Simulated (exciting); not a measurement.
Consider MgTe, space group F-43m.

```cif
data_structure
_symmetry_space_group_name_H-M 'P 1'
_symmetry_Int_Tables_number 1
_cell_length_a 4.5707
_cell_length_b 4.5707
_cell_length_c 4.5707
_cell_angle_alpha 60.000
_cell_angle_beta 60.000
_cell_angle_gamma 60.000
_cell_volume 67.52
loop_
_atom_site_label
_atom_site_type_symbol
_atom_site_fract_x
_atom_site_fract_y
_atom_site_fract_z
_atom_site_occupancy
Te1 Te 0.25000 0.25000 0.25000 1
Mg2 Mg 0.00000 0.00000 0.00000 1
```

Absorber: atom 1, with 4 Mg at 2.80 Å (tetrahedral, site symmetry -43m). Method: exciting, all-electron LAPW+lo, PBEsol, exchange and screened direct term (singlet BSE), 4×4×4 shifted k points, 25 conduction bands, |G+q| up to 3 bohr⁻¹ (2 in the exchange term), full RPA screening with nempty = 50, Lorentzian half width 1.48 eV.

**Question.** What does the Te L₃ spectrum look like, and is there a bound core exciton?

Bound core exciton? Undecided on this mesh: the first bright state (over 5 % of the brightest) lies at -0.16 eV from the Kohn–Sham onset and at -0.74 eV from the lowest bare transition of its own mesh. Maxima (height): 1.8 eV (0.85) and 8.7 eV (1.00).

Energy from the Kohn–Sham onset, core level to the lowest empty state found on the meshes used; Im ε in relative units:

| E (eV) | Im ε |
| --- | --- |
| -12.0 | 0.03 |
| -11.5 | 0.03 |
| -11.0 | 0.03 |
| -10.5 | 0.03 |
| -10.0 | 0.04 |
| -9.5 | 0.04 |
| -9.0 | 0.04 |
| -8.5 | 0.04 |
| -8.0 | 0.05 |
| -7.5 | 0.05 |
| -7.0 | 0.06 |
| -6.5 | 0.06 |
| -6.0 | 0.07 |
| -5.5 | 0.08 |
| -5.0 | 0.09 |
| -4.5 | 0.10 |
| -4.0 | 0.12 |
| -3.5 | 0.14 |
| -3.0 | 0.16 |
| -2.5 | 0.20 |
| -2.0 | 0.25 |
| -1.5 | 0.32 |
| -1.0 | 0.42 |
| -0.5 | 0.55 |
| 0.0 | 0.69 |
| 0.5 | 0.80 |
| 1.0 | 0.84 |
| 1.5 | 0.85 |
| 2.0 | 0.85 |
| 2.5 | 0.84 |
| 3.0 | 0.82 |
| 3.5 | 0.80 |
| 4.0 | 0.79 |
| 4.5 | 0.78 |
| 5.0 | 0.78 |
| 5.5 | 0.79 |
| 6.0 | 0.80 |
| 6.5 | 0.81 |
| 7.0 | 0.85 |
| 7.5 | 0.90 |
| 8.0 | 0.96 |
| 8.5 | 0.99 |
| 9.0 | 1.00 |
| 9.5 | 0.98 |
| 10.0 | 0.96 |
| 10.5 | 0.95 |
| 11.0 | 0.93 |
| 11.5 | 0.92 |
| 12.0 | 0.90 |
| 12.5 | 0.89 |
| 13.0 | 0.87 |
| 13.5 | 0.86 |
| 14.0 | 0.85 |
| 14.5 | 0.84 |
| 15.0 | 0.83 |
| 15.5 | 0.82 |
| 16.0 | 0.82 |
| 16.5 | 0.81 |
| 17.0 | 0.80 |
| 17.5 | 0.76 |
| 18.0 | 0.73 |
| 18.5 | 0.69 |
| 19.0 | 0.67 |
| 19.5 | 0.65 |

With 64 k points the binding energies are rough, and fine structure above the first lines is partly noise of the mesh. Exchange and the short-range direct term aren't converged in the kernel cutoff. The zero comes from the unshifted 4×4×4 ground-state mesh; it is exact only where the band minimum lies on that mesh. The conduction states carry no spin here, so the exchange coupling to the spinor core hole is only partly held. This core level is treated alone, with no coupling to its spin–orbit partner. The Kohn–Sham onset, 4260 eV, is no photon energy (tabulated edge of the element: 4341 eV): the scale needs a rigid shift. Bands and screening come from semilocal DFT, whose small gap overscreens. Vibrations and energy-dependent lifetimes are left out. The structure is a Materials Project entry, computed there, and may be a hypothetical form.

Measured cost of this study's runs, whether or not they are used above (exciting, PBEsol, LAPW, MgTe, 2 atoms, k-mesh 4×4×4), all on 4 MPI ranks of Intel Xeon at 2.70GHz, shared host:

| run | empty bands | runs | wall time |
| --- | --- | --- | --- |
| SCF | – | 2 | 18 s each |
| core-level BSE | 25 | 1 | 17 min |

Each time is that of one step. Some steps read the files of earlier runs, which need not all be listed here.

[Banner, clock and machine lines of the logs are left out without a mark of their own.]

[Logs are printed without paths, hosts, clocks, repeated set-up lines and the standing remarks that a program may print on its own settings, such as how far it seeks lower states.]

[Hosts, paths, dates, database ids (printed as entryN), source tags and the programs' standing remarks are cut or masked in the printed files.]
